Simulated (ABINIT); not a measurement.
# How the form of the self-energy moves the gap of SnS2 (Berndtite-2T), part 2 of 2

Aim: compare treatments of exchange, screening and correlation for the gap of SnS2 (Berndtite-2T).

ABINIT 10.8.3; PBE and many-body steps on it, plane waves. Known limits of the many-body steps: not at the basis limit; no spin-orbit coupling; coarse k mesh.

So far. Step 5 (G0W0, Hybertsen-Louie plasmon pole): Against G0W0 in ABINIT (3×3×4 mesh, 217 bands, screening to 190.5 eV, Godby-Needs plasmon pole), the gap moves by −0.049 eV. Step 6 (G0W0, von der Linden-Horsch plasmon pole): Against G0W0 in ABINIT (3×3×4 mesh, 217 bands, screening to 190.5 eV, Godby-Needs plasmon pole), the gap moves by +0.098 eV.

The database entry behind the starting cell differs from later determinations by our own check (c about 0.5 % short), so it need not match the best structure at ambient conditions.

### 7. G0W0, Engel-Farid plasmon pole

Level of this step: G0W0 on PBE, plane waves, norm-conserving pseudopotentials (ABINIT).

run.abi

```
acell 3*1.0 Angstrom
rprim 
  3.639000000016 -0.000000000004 0.000000000000
  -1.819500000005 3.151466444388 0.000000000000
  0.000000000000 0.000000000000 5.868000000000
ntypat 2
znucl 50 16
natom 3
typat 1 2 2
xred 
  0.000000000000 0.000000000000 0.000000000000
  0.333333333333 0.666666666667 0.250000000000
  0.666666666667 0.333333333333 0.750000000000
pp_dirpath "pseudos"
pseudos "Sn.upf, S.upf"
ecut 38
ngkpt 3 3 4
nshiftk 1
shiftk 0 0 0
kptopt 1
chksymbreak 0
istwfk *1
occopt 1
irdwfk 1
optdriver 4
nband 217
gwcalctyp 0
ecutsigx 38
symsigma 1
nkptgw 2
kptgw 
  0.0000000000 0.0000000000 0.0000000000
  -0.3333333333 0.0000000000 0.2500000000
bdgw 
  15 19
  16 19
ecuteps 7
irdscr 1
ppmodel 4
indata_prefix "in"
outdata_prefix "out"
tmpdata_prefix "tmp"
```

Command:

```console
$ OMP_NUM_THREADS=1 mpirun -n 4 abinit run.abi > log
```

Numbers of over 12 decimals in the logs are rounded to 6 here.

Output:

```text
.Version 10.8.3 of ABINIT. v10.8.2 released Aug 2026.

 Symmetries : space group P-3 m 1 (#164); Bravais hP (primitive hexag.)
[... echo of the input left out ...]
== DATASET  1 ==================================================================
-   mpi_nproc: 4, omp_nthreads: 1 (-1 if OMP is not activated)

--- !DatasetInfo
iteration_state: {dtset: 1, }
dimensions: {natom: 3, nkpt: 10, mband: 217, nsppol: 1, nspinor: 1, nspden: 1, mpw: 5155, }
cutoff_energies: {ecut:  38.0, pawecutdg:  -1.0, }
[...]
Band     E0 <VxcDFT>   SigX SigC(E0)      Z dSigC/dE  Sig(E)    E-E0       E
[...]
18   6.594 -12.705  -8.907  -3.513   0.809  -0.236 -12.474   0.231   6.825
       19   9.768 -11.195  -6.414  -4.463   0.816  -0.226 -10.936   0.259  10.027

== END DATASET(S) ==============================================================
================================================================================

 -outvars: echo values of variables after computation  --------
           etotal      0.0000000000E+00
            nband         217
             nkpt          10
          spgroup         164
 [... the other variables as echoed above ...]

 Calculation completed.
```

Run time: 23 s. Hardware: 4 MPI ranks of Arm Neoverse V1, shared host; peak memory 1.6 GiB.

This step gave:

```yaml
g0w0_gap_on_the_points_computed: 2.761 eV
starting_gap_on_the_mesh: 1.733 eV
k_of_the_valence_top: 0, 0, 0
k_of_the_conduction_bottom: -0.3333, 0, 0.25
least_direct_g0w0_gap_on_the_computed_points: 2.955 eV
```

Against G0W0 in ABINIT (3×3×4 mesh, 217 bands, screening to 190.5 eV, Godby-Needs plasmon pole), the gap moves by +0.006 eV.

### 8. One-shot Hartree-Fock

This step: one-shot Hartree-Fock on PBE, plane waves, norm-conserving pseudopotentials.

run.abi: that of step 7 with these lines changed.

```diff
@@ -25,4 +25,4 @@
 optdriver 4
-nband 217
-gwcalctyp 0
+nband 21
+gwcalctyp 5
 ecutsigx 38
@@ -36,5 +36,4 @@
   16 19
-ecuteps 7
-irdscr 1
-ppmodel 4
+ixc_sigma 40
+fftgw 31
 indata_prefix "in"
```

Output:

```text
.Version 10.8.3 of ABINIT. v10.8.2 released Aug 2026.

 Symmetries : space group P-3 m 1 (#164); Bravais hP (primitive hexag.)
[... echo of the input left out ...]
== DATASET  1 ==================================================================
-   mpi_nproc: 4, omp_nthreads: 1 (-1 if OMP is not activated)

--- !DatasetInfo
iteration_state: {dtset: 1, }
dimensions: {natom: 3, nkpt: 10, mband: 21, nsppol: 1, nspinor: 1, nspden: 1, mpw: 5155, }
cutoff_energies: {ecut:  38.0, pawecutdg:  -1.0, }
[...]
Band     E0 <VxcDFT>   SigX SigC(E0)      Z dSigC/dE  Sig(E)    E-E0       E
[...]
18   6.594 -12.705  -8.907   0.000   1.000   0.000  -8.907   3.798  10.392
       19   9.768 -11.195  -6.414   0.000   1.000   0.000  -6.414   4.781  14.549

== END DATASET(S) ==============================================================
================================================================================

 -outvars: echo values of variables after computation  --------
           etotal      0.0000000000E+00
            nband          21
             nkpt          10
          spgroup         164
 [... the other variables as echoed above ...]

 Calculation completed.
```

Run time: 3.5 s. Hardware: 4 MPI ranks; peak memory 0.65 GiB; 14 s of CPU time.

Numbers from this step:

```
quasiparticle gap on the points computed              : 7.653 eV
starting gap on the mesh                              : 1.733 eV
k of the valence top                                  : 0, 0, 0
k of the conduction bottom                            : -0.3333, 0, 0.25
least direct quasiparticle gap on the computed points : 8.068 eV
```

Against G0W0 in ABINIT (3×3×4 mesh, 217 bands, screening to 190.5 eV, Godby-Needs plasmon pole), the gap moves by +4.898 eV.

### 9. Screening, 3×3×4 mesh, 217 bands, screening to 190.5 eV

This step: RPA screening on PBE, plane waves, norm-conserving pseudopotentials.

run.abi: that of step 8 with these lines changed.

```diff
@@ -24,16 +24,13 @@
 irdwfk 1
-optdriver 4
-nband 21
-gwcalctyp 5
-ecutsigx 38
-symsigma 1
-nkptgw 2
-kptgw 
-  0.0000000000 0.0000000000 0.0000000000
-  -0.3333333333 0.0000000000 0.2500000000
-bdgw 
-  15 19
-  16 19
-ixc_sigma 40
-fftgw 31
+optdriver 3
+nband 217
+ecuteps 7
+inclvkb 2
+awtr 1
+symchi 1
+gwcalctyp 2
+nfreqre 16
+freqremax 40 eV
+nfreqim 8
+spmeth 0
 indata_prefix "in"
```

Output:

```text
.Version 10.8.3 of ABINIT. v10.8.2 released Aug 2026.

 Symmetries : space group P-3 m 1 (#164); Bravais hP (primitive hexag.)
[... echo of the input left out ...]
== DATASET  1 ==================================================================
-   mpi_nproc: 4, omp_nthreads: 1 (-1 if OMP is not activated)

--- !DatasetInfo
iteration_state: {dtset: 1, }
dimensions: {natom: 3, nkpt: 10, mband: 217, nsppol: 1, nspinor: 1, nspden: 1, mpw: 5155, }
cutoff_energies: {ecut:  38.0, pawecutdg:  -1.0, }
electrons: {nelect:   3.40000000E+01, charge:   0.00000000E+00, occopt:   1.00000000E+00, tsmear:   1.00000000E-02, }

 SCREENING: Calculation of the susceptibility and dielectric matrices

 Based on a program developped by R.W. Godby, V. Olevano, G. Onida, and L. Reining.
 Incorporated in ABINIT by V. Olevano, G.-M. Rignanese, and M. Torrent.
.Using double precision arithmetic ; gwpc =  8

[... cell and pseudopotentials left out ...]
--------------------------------------------------------------------------------

 ==== K-mesh for the wavefunctions ====
 Number of points in the irreducible wedge :    10
[... list of points left out ...]
 Together with 12 symmetry operations and time-reversal symmetry
 yields    36 points in the full Brillouin Zone.

 ==== Q-mesh for the screening function ====
 Number of points in the irreducible wedge :    10
[... list of points left out ...]
 Together with 12 symmetry operations and time-reversal symmetry
 yields    36 points in the full Brillouin Zone.

 setmesh: FFT mesh size selected  =    24x   24x   45
          total number of points  =        25920

 vcoul_init : cutoff-mode = AUXILIARY_FUNCTION
 q-points for optical limit:   1
     1)      0.000010    0.000020    0.000030

- screening: taking advantage of time-reversal symmetry
- Maximum band index for partially occupied states nbvw = 17
- Remaining bands to be divided among processors   nbcw = 200
- Number of bands treated by each node ~50

 Number of electrons calculated from density =   34.0000; Expected =   34.0000
 average of density, n =  0.074868
 r_s =    1.4719
 omega_plasma =   26.3939 [eV]

 calculating chi0 at frequencies [eV] :
  1    0.000000E+00    0.000000E+00
  2    2.666667E+00    0.000000E+00
  3    5.333333E+00    0.000000E+00
[...]
23    0.000000E+00    6.722079E+01
 24    0.000000E+00    9.464760E+01

--------------------------------------------------------------------------------
  q-point number  1        q = ( 0.000000, 0.000000, 0.000000) [r.l.u.]
--------------------------------------------------------------------------------
[... chi0 elements left out ...]
  [... further frequencies ...]

 No. of calculated frequencies >  15, stop printing
 For q-point:  0.000010 0.000020 0.000030
  dielectric constant =  10.8522
  dielectric constant without local fields =  12.6282

  Average fulfillment of the sum rule on Im[epsilon] for q-point    1 :     77.72  [%]
[... wings left out ...]
  q-point number  2        q = ( 0.333333, 0.000000, 0.000000) [r.l.u.]
--------------------------------------------------------------------------------
[... chi0 elements left out ...]
  [... further frequencies ...]

 No. of calculated frequencies >  15, stop printing
  Average fulfillment of the sum rule on Im[epsilon] for q-point    2 :     81.14  [%]

 [... 8 further q-points ...]
```

Wall time 26 min (4 MPI ranks); peak memory 1.8 GiB; 1.7 h of CPU time.

Numbers from this step:

| Item | Value |
| --- | --- |
| ε∞ with local fields, on this mesh, along the program's q direction | 10.85 |
| the same without local fields | 12.63 |
| plasma frequency | 26.39 eV |
| plane waves in the screening matrix | 391 |

### 10. G0W0, contour deformation

This step: G0W0 on PBE, plane waves, norm-conserving pseudopotentials.

run.abi: that of step 9 with these lines changed.

```diff
@@ -24,13 +24,16 @@
 irdwfk 1
-optdriver 3
+optdriver 4
 nband 217
+gwcalctyp 2
+ecutsigx 38
+symsigma 1
+nkptgw 2
+kptgw 
+  0.0000000000 0.0000000000 0.0000000000
+  -0.3333333333 0.0000000000 0.2500000000
+bdgw 
+  15 19
+  16 19
 ecuteps 7
-inclvkb 2
-awtr 1
-symchi 1
-gwcalctyp 2
-nfreqre 16
-freqremax 40 eV
-nfreqim 8
-spmeth 0
+irdscr 1
 indata_prefix "in"
```

Output:

```text
.Version 10.8.3 of ABINIT. v10.8.2 released Aug 2026.

 Symmetries : space group P-3 m 1 (#164); Bravais hP (primitive hexag.)
[... echo of the input left out ...]
== DATASET  1 ==================================================================
-   mpi_nproc: 4, omp_nthreads: 1 (-1 if OMP is not activated)

--- !DatasetInfo
iteration_state: {dtset: 1, }
dimensions: {natom: 3, nkpt: 10, mband: 217, nsppol: 1, nspinor: 1, nspden: 1, mpw: 5155, }
cutoff_energies: {ecut:  38.0, pawecutdg:  -1.0, }
[...]
Band     E0 <VxcDFT>   SigX SigC(E0)      Z dSigC/dE  Sig(E)    E-E0       E
[...]
19   9.768 -11.195  -6.414  -4.256   0.756  -0.322 -10.798   0.397  10.165
       19   0.000   0.000   0.000  -0.037   0.000   0.000  -0.028  -0.028  -0.028

== END DATASET(S) ==============================================================
================================================================================

 -outvars: echo values of variables after computation  --------
           etotal      0.0000000000E+00
            nband         217
             nkpt          10
          spgroup         164
 [... the other variables as echoed above ...]

 Calculation completed.
```

Wall time 42 s (4 MPI ranks); peak memory 2.5 GiB.

Numbers from this step:

```
G0W0 gap on the points computed              : 2.683 eV
starting gap on the mesh                     : 1.733 eV
k of the valence top                         : 0, 0, 0
k of the conduction bottom                   : -0.3333, 0, 0.25
least direct G0W0 gap on the computed points : 2.910 eV
```

Against G0W0 in ABINIT (3×3×4 mesh, 217 bands, screening to 190.5 eV, Godby-Needs plasmon pole), the gap moves by −0.072 eV.

### 11. Screening, 3×3×4 mesh, 217 bands, screening to 190.5 eV

This step: RPA screening on PBE, plane waves, norm-conserving pseudopotentials.

run.abi: that of step 10 with these lines changed.

```diff
@@ -24,16 +24,11 @@
 irdwfk 1
-optdriver 4
+optdriver 3
 nband 217
-gwcalctyp 2
-ecutsigx 38
-symsigma 1
-nkptgw 2
-kptgw 
-  0.0000000000 0.0000000000 0.0000000000
-  -0.3333333333 0.0000000000 0.2500000000
-bdgw 
-  15 19
-  16 19
 ecuteps 7
-irdscr 1
+inclvkb 2
+awtr 1
+symchi 1
+gwcalctyp 1
+nfreqre 0
+nfreqim 16
 indata_prefix "in"
```

Output:

```text
.Version 10.8.3 of ABINIT. v10.8.2 released Aug 2026.

 Symmetries : space group P-3 m 1 (#164); Bravais hP (primitive hexag.)
[... echo of the input left out ...]
== DATASET  1 ==================================================================
-   mpi_nproc: 4, omp_nthreads: 1 (-1 if OMP is not activated)

--- !DatasetInfo
iteration_state: {dtset: 1, }
dimensions: {natom: 3, nkpt: 10, mband: 217, nsppol: 1, nspinor: 1, nspden: 1, mpw: 5155, }
cutoff_energies: {ecut:  38.0, pawecutdg:  -1.0, }
[...]
No. of calculated frequencies >  15, stop printing
 For q-point:  0.000010 0.000020 0.000030
  dielectric constant =  10.8522
  dielectric constant without local fields =  12.6282

  Average fulfillment of the sum rule on Im[epsilon] for q-point    1 :     77.72  [%]
[... wings left out ...]
  q-point number  2        q = ( 0.333333, 0.000000, 0.000000) [r.l.u.]
--------------------------------------------------------------------------------
[... chi0 elements left out ...]
  [... further frequencies ...]

 No. of calculated frequencies >  15, stop printing
  Average fulfillment of the sum rule on Im[epsilon] for q-point    2 :     81.14  [%]

 [... 8 further q-points ...]
```

Elapsed: 14 min, on 4 MPI ranks; peak memory 1.8 GiB.

Numbers from this step:

```yaml
eps_infinity_with_local_fields_on_this_mesh_along_the_program_s_q_direction: 10.85
the_same_without_local_fields: 12.63
plasma_frequency: 26.39 eV
plane_waves_in_the_screening_matrix: 391
```

### 12. G0W0, analytic continuation

This step: G0W0 on PBE, plane waves, norm-conserving pseudopotentials.

run.abi: that of step 11 with these lines changed.

```diff
@@ -24,11 +24,18 @@
 irdwfk 1
-optdriver 3
+optdriver 4
 nband 217
+gwcalctyp 1
+ecutsigx 38
+symsigma 1
+nkptgw 2
+kptgw 
+  0.0000000000 0.0000000000 0.0000000000
+  -0.3333333333 0.0000000000 0.2500000000
+bdgw 
+  15 19
+  16 19
 ecuteps 7
-inclvkb 2
-awtr 1
-symchi 1
-gwcalctyp 1
-nfreqre 0
-nfreqim 16
+irdscr 1
+nomegasi 12
+omegasimax 25 eV
 indata_prefix "in"
```

Output:

```text
.Version 10.8.3 of ABINIT. v10.8.2 released Aug 2026.

 Symmetries : space group P-3 m 1 (#164); Bravais hP (primitive hexag.)
[... echo of the input left out ...]
== DATASET  1 ==================================================================
-   mpi_nproc: 4, omp_nthreads: 1 (-1 if OMP is not activated)

--- !DatasetInfo
iteration_state: {dtset: 1, }
dimensions: {natom: 3, nkpt: 10, mband: 217, nsppol: 1, nspinor: 1, nspden: 1, mpw: 5155, }
cutoff_energies: {ecut:  38.0, pawecutdg:  -1.0, }
[...]
Band     E0 <VxcDFT>   SigX SigC(E0)      Z dSigC/dE  Sig(E)    E-E0       E
[...]
19   4.040 -11.195  -6.414  -4.254   0.795  -0.257 -10.778   0.417   4.458
       19   0.000   0.000   0.000  -0.043  -0.017  -0.026  -0.043  -0.043  -0.043

== END DATASET(S) ==============================================================
================================================================================

 -outvars: echo values of variables after computation  --------
           etotal      0.0000000000E+00
            nband         217
             nkpt          10
          spgroup         164
 [... the other variables as echoed above ...]

 Calculation completed.
```

It took 54 s on 4 MPI ranks; peak memory 2.2 GiB; 3.6 min of CPU time.

Numbers from this step:

```
G0W0 gap on the points computed              : 2.651 eV
starting gap on the mesh                     : 1.733 eV
k of the valence top                         : 0, 0, 0
k of the conduction bottom                   : -0.3333, 0, 0.25
least direct G0W0 gap on the computed points : 2.804 eV
```

Against G0W0 in ABINIT (3×3×4 mesh, 217 bands, screening to 190.5 eV, Godby-Needs plasmon pole), the gap moves by −0.104 eV.

### 13. The runs together

Times are wall times on 4 MPI ranks of Arm Neoverse V1, shared host, good to a factor of about two. A run's time includes the screening step that it read.

```csv
run,mesh,bands,screening cutoff (eV),DFT gap (eV),gap on the mesh (eV),direct (eV),ε∞ used,time
"G0W0, Godby-Needs plasmon pole",3×3×4,217,190.5,1.733,2.755,2.993,10.85,4.1 min
"G0W0, Hybertsen-Louie plasmon pole",3×3×4,217,190.5,1.733,2.706,2.977,10.85,4 min
"G0W0, von der Linden-Horsch plasmon pole",3×3×4,217,190.5,1.733,2.853,3.082,10.85,3.4 min
"G0W0, Engel-Farid plasmon pole",3×3×4,217,190.5,1.733,2.761,2.955,10.85,3.4 min
one-shot Hartree-Fock,3×3×4,-,-,1.733,7.653,8.068,-,3.5 s
"G0W0, contour deformation",3×3×4,217,190.5,1.733,2.683,2.910,10.85,27 min
"G0W0, analytic continuation",3×3×4,217,190.5,1.733,2.651,2.804,10.85,15 min
```

### 14. Outcome

- G0W0, Godby-Needs plasmon pole: 2.755 eV
- G0W0, Hybertsen-Louie plasmon pole: 2.706 eV
- G0W0, von der Linden-Horsch plasmon pole: 2.853 eV
- G0W0, Engel-Farid plasmon pole: 2.761 eV
- one-shot Hartree-Fock: 7.653 eV
- G0W0, contour deformation: 2.683 eV
- G0W0, analytic continuation: 2.651 eV
- known limits: not at the basis limit; no spin-orbit coupling; coarse k mesh

In words: G0W0, Hybertsen-Louie plasmon pole: −0.049 eV against G0W0, Godby-Needs plasmon pole. G0W0, von der Linden-Horsch plasmon pole: +0.098 eV against G0W0, Godby-Needs plasmon pole. G0W0, Engel-Farid plasmon pole: +0.006 eV against G0W0, Godby-Needs plasmon pole. One-shot Hartree-Fock: +4.898 eV against G0W0, Godby-Needs plasmon pole. G0W0, contour deformation: −0.072 eV against G0W0, Godby-Needs plasmon pole. G0W0, analytic continuation: −0.104 eV against G0W0, Godby-Needs plasmon pole. Bare exchange alone opens the gap to 7.65 eV; against G0W0, correlation takes back 4.90 eV. Bands and cutoff are finite, so the gap is not at the basis limit. The miss can reach some tenths of an eV and take either sign; the mesh is an error of its own. In the G0W0 runs levels were corrected at 2 k points alone, so a gap called «on the mesh» is the least over those, and an edge elsewhere would be missed. A denser mesh or path gives a starting gap of 1.46 eV: the GW mesh misses a band edge, so its gaps are not the fundamental one. The 3×3×4 mesh is coarse for this cell, which bears on the long-range parts of exchange and screening. The many-body steps are scalar-relativistic: spin-orbit coupling is not in them.

[Paths, hosts, dates, memory and timing lines, banners, echoed tables and standing remarks are left out of the program output.]

[Logs are printed without paths, hosts, clocks, repeated set-up lines and the standing remarks that a program may print on its own settings, such as how far it seeks lower states.]

[Runs of the session that timed out or met a known fault of the program may be left out.]

[Hosts, paths, dates, database ids (printed as entryN), source tags and the programs' standing remarks are cut or masked in the printed files.]

[G0W0 gaps are taken among the corrected bands and points alone; a level outside them can change the order at an edge.]

[Where the unnamed code stands beside ABINIT at settings called matched, ABINIT's density can come from a denser mesh and the files from another edition; pairs whose starting gaps differed by over 0.03 eV were left out, so agreement reads better than it is.]
